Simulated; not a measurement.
# The hydrogen interstitial H_i (bond centre, by C) in SiC (F-43m) at charge 0, part 2 of 2

How does the lattice of SiC (F-43m) respond to H_i (bond centre, by C) at charge 0, and which states lie at the filling edge? The model is a cell of 54 host atoms with 1 H put in.

Plane-wave PAW DFT, r2SCAN; relaxation and single points of a defect supercell.

So far: The structure; Relaxing the atoms, r2SCAN.

### Step 2. Relaxing the atoms, r2SCAN (continued)

Level of this step: plane-wave PAW DFT, r2SCAN; relaxation of all atoms of a defect supercell.

The steps of the relaxation:

| step | energy less that of the first step (eV) | largest force component (eV/Å) |
| --- | --- | --- |
| 1 | 0.0000 | 25.2255 |
| 2 | -6.5452 | 10.7858 |
| 3 | -8.0034 | 7.3583 |
| 4 | -9.8960 | 2.5013 |
| 5 | -10.3373 | 1.0846 |
| 6 | -10.4070 | 0.1571 |
| 7 | -10.4131 | 0.0366 |
| 8 | -10.4134 | 0.0095 |

The atoms that moved most (Å, from the sites as typed, ahead of the random displacement, the mean shift of all atoms taken out):

| atom | dx | dy | dz | length |
| --- | --- | --- | --- | --- |
| Si29 | 0.357 | 0.342 | -0.341 | 0.601 |
| C28 | -0.157 | -0.146 | 0.146 | 0.260 |
| H55 | -0.211 | -0.016 | 0.004 | 0.211 |
| Si27 | -0.051 | -0.053 | 0.008 | 0.074 |
| Si45 | -0.050 | -0.008 | 0.051 | 0.072 |
| C12 | 0.035 | -0.028 | -0.027 | 0.052 |
| C30 | 0.033 | 0.028 | 0.029 | 0.052 |
| C24 | -0.016 | 0.033 | -0.032 | 0.049 |

The largest force component ends at 0.0095 eV/Å, within the tolerance of 0.02 eV/Å. The energy fell by 10.41 eV, counted from the randomly displaced start.

Neighbours of H55 at the end:

| atom | distance (Å) |
| --- | --- |
| C28 | 1.081 |
| Si29 | 1.686 |
| Si27 | 2.292 |
| Si45 | 2.303 |
| C24 | 2.396 |
| Si33 | 2.462 |
| C12 | 2.572 |
| C30 | 2.582 |

Among the bonds that opened: Si29–C28 1.89 to 2.75 Å.

### Step 3. Levels and charges at this geometry

This run also reports how far each state near the gap is spread, and the spin density at the nuclei.

Contents of q0_M1.point/input.yaml:

```yaml
crystal:
  checkpoint: "../q0_M1.relax.run"
  host: checkpoint
basis:
  ecutwfc: 500
  xc_grid: 2
hamiltonian:
  xc: r2scan
kpoints:
  mp_grid: { grid: [2, 2, 2], shift: [0.5, 0.5, 0.5] }
magnetization:
  spin_polarized: true
  initial_magnetization: 1
  spin_locking: { lock_magnetization: hard }
scf:
  occupations: { method: fixed }
  max_iter: 60
output:
  forces: true
  eigenvalues: true
  charged_corrections:
    epsilon: 7.01
    static_epsilon: 10.34
    defect_position: [0.375, 0.375, 0.541667]
  eigenstates: { localisation: true }
  populations: true
  efg: {}
checkpoint:
  read: "../q0_M1.relax.run"
  write: "../q0_M1.point.run"
  compress: false
  write_wavefunctions: false
  write_every: 100000
```

On the command line:

```
$ dft run input.yaml --threads 4 --pin off --max-ram 7536MiB --backend cpu --events-out ev --progress --plain --runs-dir out
```

Numbers of over 12 decimals in the logs are rounded to 6 here.

The log of the run:

```text
[...]
crystal.checkpoint: the structure is that of <dir>, a `relax` run, at its step 8: its result, under r2scan at a charge of 0 e; 55 atoms read, 0 with a starting moment; crystal.structure_sha256 for this input is
[...]
Crystal: 55 atoms, lattice volume = 558.130 Å³
Basis set: ecut = 500 eV, 14163 PW (Γ), exchange–correlation on 144×144×144 points (8 copies of the dense FFT grid, shifted against one another)
Bands: 164, of which v1, the nominal top of the filled ones, is band 109 counted from 1 (108 counted from 0)
Symmetry: 1 space group operations
[...]
k-points: 4 of 8 (time reversal used)
[...]
Stability of the state it starts from, as read at its close in the collinear treatment: not read, because the mixer in use, unlike msr1, does not test its closes by its own steps (another_mixer); its run was given moments
Starting moments: Σ|m| = 1 μB on 55 of 55 sites; this step starts from the density that it was given
[...]
SCF iter   1: F=—  HF=-24079.006925 eV  |F-HF|=—  |Δ(HF+E_count)|=         —  Δρ=3.56e-7 (↑3.56e-7 ↓3.51e-7)  dr2=1.63e-9  dr2_τ=2.07e-11  dr2_m=3.80e-12  M=1.000 μB ∫|m|=1.098 μB  β_m=1.20  ethr=2.41e-12  ⟨swp⟩=3.5  Hψ=3070  notcnv=0
[...]
SCF iter   2: F=-24079.006925 eV  HF=-24079.006925 eV  |F-HF|=7.49e-10  |Δ(HF+E_count)|=  6.44e-10  Δρ=2.66e-7 (↑2.66e-7 ↓2.65e-7)  dr2=9.63e-10  dr2_τ=1.12e-11  dr2_m=2.21e-13  M=1.000 μB ∫|m|=1.098 μB  ethr=1.00e-12  ⟨swp⟩=2.0  Hψ=1672  notcnv=0
SCF 1 converged in 2 iterations: F = -24079.006925 eV  dr2 = 9.63e-10
[...]
this state was not tested for a lower state beside it, because the mixer in use, unlike msr1, does not test its closes by its own steps (another_mixer; see scf.mixing.algorithm and scf.lower_state_search)
SCF converged after 2 iterations
Magnetization: 1.0000 μB (109.0000 up, 108.0000 down)
Absolute magnetization: 1.1008 μB (∫|ρ↑−ρ↓|, with the PAW one-centre terms)
[...]
Per-site moments (μB) at R_I (Å): [(0.00196719, 0.775979), (0.00732396, 0.774526), (0.00303884, 0.774526), [... 52 left out ...]
Free energy (F): -24079.006925 eV
[...]
Internal energy: -24079.006925 eV  (E = F + TS)
E sigma→0 (E₀):  -24079.006925 eV
Fermi energy:    11.004066 (↑ 11.004066, ↓ 9.248804) eV
[...]
--- Forces (eV/Å), atoms counted from 1 ---
  atom   1  Si    -0.00166657    -0.00141494    -0.00331344
  atom   2  C      0.00167422     0.00127905     0.00293151
  [... 7 atoms left out ...]
  atom  10  C     -0.00077909     0.00091669    -0.00180776
  [... 1 atom left out ...]
  atom  12  C     -0.00270674     0.00301380     0.00386485
  [... 11 atoms left out ...]
  atom  24  C     -0.00143542     0.00073392     0.00555315
  [... 2 atoms left out ...]
  atom  27  Si     0.00153390    -0.00028572     0.00522547
  atom  28  C     -0.00405200    -0.00057149     0.00644093
  atom  29  Si    -0.00369286    -0.00749166    -0.00090381
  atom  30  C     -0.00322510    -0.00083444     0.00325444
  [... 2 atoms left out ...]
  atom  33  Si    -0.00624600     0.00212889    -0.00207325
  [... 11 atoms left out ...]
  atom  45  Si     0.00266113    -0.00662947    -0.00314925
  [... 9 atoms left out ...]
  atom  55  H      0.00959234     0.00684510    -0.00486993
  max |Σ_I F_I| component: 9.74e-3 eV/Å
--- PAW observables at the nuclei: V_zz in 10²¹ V/m², potentials from the cell's mean, atoms counted from 1 ---
  [... 18 lines on atoms farther from the defect left out ...]
  atom  10  C  V_zz =    -0.088924   η = 0.4512   by run symmetry: allowed
            electrostatic potential = -418.554209 V   contact ρ = 864.588448 e/Å³   contact ρ_s (e/Å³): all electrons +0.040233, valence +0.038015
  [... 2 lines on atoms farther from the defect left out ...]
  atom  12  C  V_zz =    +0.729349   η = 0.0650   by run symmetry: allowed
[...]
atom  24  C  V_zz =    +0.695662   η = 0.0975   by run symmetry: allowed
[...]
atom  27  Si V_zz =    -0.809475   η = 0.2661   by run symmetry: allowed
[...]
atom  28  C  V_zz =    +2.323499   η = 0.0344   by run symmetry: allowed
[...]
atom  29  Si V_zz =    +6.475452   η = 0.0538   by run symmetry: allowed
[...]
atom  30  C  V_zz =    +0.733227   η = 0.0093   by run symmetry: allowed
[...]
atom  33  Si V_zz =    -0.632697   η = 0.2664   by run symmetry: allowed
[...]
atom  45  Si V_zz =    -0.807744   η = 0.4118   by run symmetry: allowed
[...]
atom  55  H  V_zz =    +3.997531   η = 0.0045   by run symmetry: allowed
[...]
--- Band table (eV; the first three rows and the last of 8) ---
[...]
[... further k-points left out ...]
--- Löwdin populations: 55 sites ---
  site symbol       q [e]    m [muB]
     0     Si      2.8982     0.0101
     1      C      5.0206     0.0118
  [... 7 atoms left out ...]
     9      C      5.0220     0.0030
  [... 1 atom left out ...]
    11      C      5.0268     0.0163
  [... 11 atoms left out ...]
    23      C      5.0217     0.0131
  [... 2 atoms left out ...]
    26     Si      2.8766     0.0101
    27      C      4.9000     0.0281
    28     Si      3.0006     0.3218
    29      C      5.0274     0.0180
  [... 2 atoms left out ...]
    32     Si      2.8835     0.0099
  [... 11 atoms left out ...]
    44     Si      2.8775     0.0108
  [... 9 atoms left out ...]
    54      H      0.8803    -0.0017
  spilling = 0.010722 (of n_electrons = 217.000000)
```

Run time: 54 s. Hardware: 4 threads of Arm Neoverse V1, shared host; peak memory 2.7 GiB; 3.5 min of CPU time.

From eigenstates.tsv, first k-point; energies on the run's zero. The participation number counts the atoms that a state is spread over, of 55; bands count from 0.

| spin | band | energy (eV) | occupation | participation | largest share on | share |
| --- | --- | --- | --- | --- | --- | --- |
| down | 102 | 8.560 | 1.00 | 36.6 | C22 | 0.05 |
| down | 103 | 8.604 | 1.00 | 41.4 | C14 | 0.04 |
| down | 104 | 8.719 | 1.00 | 42.7 | C32 | 0.04 |
| down | 105 | 8.736 | 1.00 | 41.9 | C44 | 0.04 |
| down | 106 | 9.233 | 1.00 | 39.7 | C38 | 0.04 |
| down | 107 | 9.249 | 1.00 | 40.5 | C14 | 0.04 |
| down | 108 | 11.677 | 0.00 | 20.1 | Si29 | 0.18 |
| down | 109 | 12.286 | 0.00 | 49.9 | Si49 | 0.03 |
| down | 110 | 12.341 | 0.00 | 49.5 | Si3 | 0.03 |
| down | 111 | 12.680 | 0.00 | 46.3 | Si29 | 0.04 |
| down | 112 | 13.016 | 0.00 | 52.3 | Si35 | 0.03 |
| up | 103 | 8.586 | 1.00 | 41.1 | C52 | 0.04 |
| up | 104 | 8.706 | 1.00 | 42.7 | C32 | 0.04 |
| up | 105 | 8.721 | 1.00 | 42.2 | C44 | 0.04 |
| up | 106 | 9.219 | 1.00 | 39.4 | C52 | 0.04 |
| up | 107 | 9.236 | 1.00 | 40.3 | C14 | 0.04 |
| up | 108 | 10.780 | 1.00 | 12.9 | Si29 | 0.24 |
| up | 109 | 12.235 | 0.00 | 49.9 | Si49 | 0.03 |
| up | 110 | 12.291 | 0.00 | 49.5 | Si3 | 0.03 |
| up | 111 | 12.576 | 0.00 | 47.0 | Si5 | 0.04 |
| up | 112 | 12.957 | 0.00 | 52.2 | Si35 | 0.03 |
| up | 113 | 13.063 | 0.00 | 49.3 | Si47 | 0.03 |

Under r2SCAN at the first k-point of a 2×2×2 shifted mesh, the highest filled state is spin up, spread over 13 of 55 atoms, and the lowest empty one, 0.90 eV above it, is spin down, spread over 20 of 55 atoms.

Valence electrons by atom (Löwdin), nearest atoms first, with the excess over far atoms of the same element, which can also hold differences between inequivalent host sites (the log counts sites from 0):

| atom | distance from the centre (Å) | electrons | excess |
| --- | --- | --- | --- |
| H55 | 0.22 | 0.880 | - |
| C28 | 1.21 | 4.900 | -0.124 |
| Si29 | 1.54 | 3.001 | 0.101 |
| C12 | 2.42 | 5.027 | 0.003 |
| Si33 | 2.42 | 2.884 | -0.016 |
| C30 | 2.42 | 5.027 | 0.003 |
| C24 | 2.42 | 5.022 | -0.003 |
| Si27 | 2.45 | 2.877 | -0.023 |

The largest moments in the atoms' spheres: Si29 0.05, C26 0.01, C30 0.01, C12 0.01, C44 0.01, C32 0.01 μB.

Contact couplings A = (2/3) μ0 ge μB gN μN ρs / (2S h), for each element's most abundant magnetic isotope:

| atom | isotope | distance from the centre (Å) | contact spin density (e/Å³) | A (MHz) |
| --- | --- | --- | --- | --- |
| Si29 | 29Si | 1.54 | 0.962 | -126.7 |
| C28 | 13C | 1.21 | 0.224 | 37.4 |
| C44 | 13C | 3.93 | 0.186 | 31.0 |
| C32 | 13C | 3.91 | 0.185 | 30.8 |
| C26 | 13C | 3.93 | 0.175 | 29.1 |
| C12 | 13C | 2.42 | 0.155 | 25.8 |
| C30 | 13C | 2.42 | 0.148 | 24.7 |
| C24 | 13C | 2.42 | 0.143 | 23.8 |
| C8 | 13C | 4.47 | 0.121 | 20.2 |
| C18 | 13C | 3.89 | 0.117 | 19.5 |

### Step 4. One more run at this charge

The first relaxation is repeated from another random start, with a change in its input.

Contents of q0_M1.try0/input.yaml:

```yaml
crystal:
  lattice:
    - [0.0, 6.53484224, 6.53484224]
    - [6.53484224, 0.0, 6.53484224]
    - [6.53484224, 6.53484224, 0.0]
  atoms:
    - { symbol: Si, position: [0.0, 0.0, 0.0] }
    - { symbol: C, position: [0.08333333, 0.08333333, 0.08333333] }
[... 9 atom lines left out ...]
    - { symbol: C, position: [0.08333333, 0.41666667, 0.75] }
[... 11 atom lines left out ...]
    - { symbol: C, position: [0.41666667, 0.08333333, 0.75] }
[... 2 atom lines left out ...]
    - { symbol: Si, position: [0.33333333, 0.33333333, 0.33333333] }
    - { symbol: C, position: [0.41666667, 0.41666667, 0.41666667] }
    - { symbol: Si, position: [0.33333333, 0.33333333, 0.66666667] }
    - { symbol: C, position: [0.41666667, 0.41666667, 0.75] }
[... 2 atom lines left out ...]
    - { symbol: Si, position: [0.33333333, 0.66666667, 0.33333333] }
    - { symbol: C, position: [0.41666667, 0.75, 0.41666667] }
    - { symbol: Si, position: [0.33333333, 0.66666667, 0.66666667] }
[... 9 atom lines left out ...]
    - { symbol: Si, position: [0.66666667, 0.33333333, 0.33333333] }
[... 1 atom line left out ...]
    - { symbol: Si, position: [0.66666667, 0.33333333, 0.66666667] }
[... 7 atom lines left out ...]
    - { symbol: H, position: [0.375, 0.375, 0.541667] }
  host:
    repeats: [3, 3, 3]
    atoms:
      - { symbol: Si, position: [0.0, 0.0, 0.0] }
      - { symbol: C, position: [0.25, 0.25, 0.25] }
basis:
  ecutwfc: 500
  xc_grid: 2
hamiltonian:
  xc: r2scan
kpoints:
  mp_grid: { grid: [2, 2, 2], shift: [0.5, 0.5, 0.5] }
magnetization:
  spin_polarized: true
  initial_magnetization: 1
  spin_locking: { lock_magnetization: hard }
scf:
  occupations: { method: fixed }
  max_iter: 60
output:
  forces: true
  charged_corrections:
    epsilon: 7.01
    static_epsilon: 10.34
    defect_position: [0.375, 0.375, 0.541667]
relax:
  f_tol: 0.05
  max_steps: 40
  random_displacement: { amplitude: 0.05, seed: 2576 }
```

The log of the run:

```text
[...]
Crystal: 55 atoms, lattice volume = 558.130 Å³
Basis set: ecut = 500 eV, 14163 PW (Γ), exchange–correlation on 144×144×144 points (8 copies of the dense FFT grid, shifted against one another)
Bands: 164, of which v1, the nominal top of the filled ones, is band 109 counted from 1 (108 counted from 0)
Symmetry: 1 space group operations
k-points: 4 of 8 (time reversal used)
[...]
Starting moments: Σ|m| = 1 μB on 55 of 55 sites
[...]
SCF iter   1: F=—  HF=-24106.675925 eV  |F-HF|=—  |Δ(HF+E_count)|=         —  Δρ=7.46e-2 (↑7.33e-2 ↓7.46e-2)  dr2=1.49e2  dr2_τ=4.10e0  dr2_m=4.48e-3  M=1.000 μB ∫|m|=1.000 μB  β_m=1.20  ethr=3.10e-3  ⟨swp⟩=5.0  Hψ=4560  notcnv=0  defer=424
[...]
SCF iter  10: F=-24070.186817 eV  HF=-24070.186821 eV  |F-HF|=3.91e-6  |Δ(HF+E_count)|=   4.27e-6  Δρ=1.95e-5 (↑1.90e-5 ↓1.95e-5)  dr2=4.95e-6  dr2_τ=6.56e-8  dr2_m=5.72e-8  M=1.000 μB ∫|m|=1.039 μB  ethr=7.71e-9  ⟨swp⟩=3.0  Hψ=3018  notcnv=0
SCF 1 converged in 10 iterations: F = -24070.186817 eV  dr2 = 4.95e-6
[...]
relax step   1: F+E_penalty+E_count = -24070.18681666 eV  Δ(F+E_penalty+E_count) = +0.000e0 eV  max|allowed force component| = 1.660e1 eV/Å  Δτ_max = 0.0000 Å  (10 SCF iters, dr2 threshold 6.25e-5 eV, accepted)
[...]
relax step   2: F+E_penalty+E_count = -24075.30111158 eV  Δ(F+E_penalty+E_count) = -5.114e0 eV  max|allowed force component| = 9.038e0 eV/Å  Δτ_max = 0.1161 Å  (8 SCF iters, dr2 threshold 1.00e-4 eV, accepted)
[...]
[... 2 atoms left out ...]
  atom  27  Si     0.00324776     0.00546880    -0.00664960
  atom  28  C      0.01934865     0.02623224    -0.01872798
  atom  29  Si    -0.00463939     0.00055666     0.00313093
  atom  30  C     -0.00734994    -0.00640127     0.00360456
  [... 2 atoms left out ...]
  atom  33  Si     0.00777388     0.00432888    -0.00415377
  [... 11 atoms left out ...]
  atom  45  Si     0.00459840     0.00577234    -0.00603520
  [... 1 atom left out ...]
  atom  47  Si    -0.00218236    -0.00288460    -0.00025469
  [... 7 atoms left out ...]
  atom  55  H     -0.01115564    -0.01818325     0.01020560
  max |Σ_I F_I| component: 8.51e-3 eV/Å
--- Band table (eV; the first three rows and the last of 8) ---
[...]
[... further k-points left out ...]
--- Relaxed structure (7 steps of the walk, 7 accepted, 0 SCFs on fresh bases) ---
  F+E_penalty+E_count = -24079.00687726 eV   max|allowed force component| = 2.624e-2 eV/Å
  atoms:
    - { symbol: Si, position: [-0.000721, 0.000621, 0.000700] }
    - { symbol: C, position: [0.081376, 0.082631, 0.085904] }
    [... 9 atoms left out ...]
    - { symbol: C, position: [0.076116, 0.419800, 0.752863] }
    [... 11 atoms left out ...]
    - { symbol: C, position: [0.417947, 0.077581, 0.753606] }
    [... 2 atoms left out ...]
    - { symbol: Si, position: [0.333416, 0.334459, 0.326215] }
    - { symbol: C, position: [0.428707, 0.428697, 0.381627] }
    - { symbol: Si, position: [0.305517, 0.307971, 0.747186] }
    - { symbol: C, position: [0.418009, 0.419516, 0.753148] }
    [... 2 atoms left out ...]
    - { symbol: Si, position: [0.333234, 0.673413, 0.327224] }
    [... 11 atoms left out ...]
    - { symbol: Si, position: [0.673654, 0.334799, 0.324890] }
    [... 1 atom left out ...]
    - { symbol: Si, position: [0.666956, 0.333936, 0.665765] }
    [... 7 atoms left out ...]
    - { symbol: H, position: [0.390221, 0.372585, 0.524416] }
[key lines of the parts left out:]
SCF converged after 2 iterations
Magnetization: 1.0000 μB (109.0000 up, 108.0000 down)
Free energy (F): -24079.006877 eV
Fermi energy:    10.997927 (↑ 10.997927, ↓ 9.246386) eV
```

Run time: 7.2 min. Hardware: 4 threads; peak memory 2.8 GiB; 28 min of CPU time.

What was changed: loose forces. The energy stays within 0.1 meV, so this change doesn't matter here.

From the caveats of place-levels on the r2SCAN run of this state at a 2×2×2 shifted mesh, each cut to its opening words:

- charge 0 (1 μB): flagged: stability check not made

### Step 5. Results

- charge: 0
- total moment: 1.00 μB, locked in the input
- energy gained in the first finished relaxation of this state as set up: 10.41 eV, from the start as set up
- largest displacement from the places given at the start: 0.60 Å
- neighbours of H55: C 1.08, Si 1.69, Si 2.29, Si 2.30, C 2.40, Si 2.46 Å
- highest filled state at the first k-point: spin up, spread over 13 of 55 atoms
- lowest empty state at the first k-point: 0.90 eV above it, spin down, spread over 20 of 55 atoms

In words: At charge 0 the cell relaxes by 10.41 eV from its start (a figure that depends in part on that start) in its first finished relaxation; after the last one (r2SCAN) atoms stand up to 0.60 Å from the places given at the start; at the first k-point the highest filled state is spread over 13 of 55 atoms and the lowest empty one lies 0.90 eV above it. place-levels (r2SCAN) holds charge 0 at 1 μB, and puts (+1/0) at 1.87 eV and (0/−1) at 2.00 eV (with band filling) above the valence top, with a gap of 1.71 eV. The energy fell by 10.413 eV from the randomly displaced start; against the sites as typed, Si29 ends farthest off, by 0.60 Å, once the mean shift is taken out. Under r2SCAN the spin or a carrier reads as spread out; as far as it is, those hyperfine couplings shrink as the cell grows and aren't those of a centre alone. Keep in mind: r2SCAN makes the gap too small and tends to spread out bound carriers.

[Logs are printed without paths, hosts, clocks, repeated set-up lines and the standing remarks that a program may print on its own settings, such as how far it seeks lower states.]

[Hosts, paths, dates, database ids (printed as entryN), source tags and the programs' standing remarks are cut or masked in the printed files.]

[A defect's name tells the site on which it was built; relaxed atoms can leave that site.]

[For some hosts the program warned that the k-mesh of the response run may be too coarse for force constants and the static dielectric constant; such warnings are not shown here.]
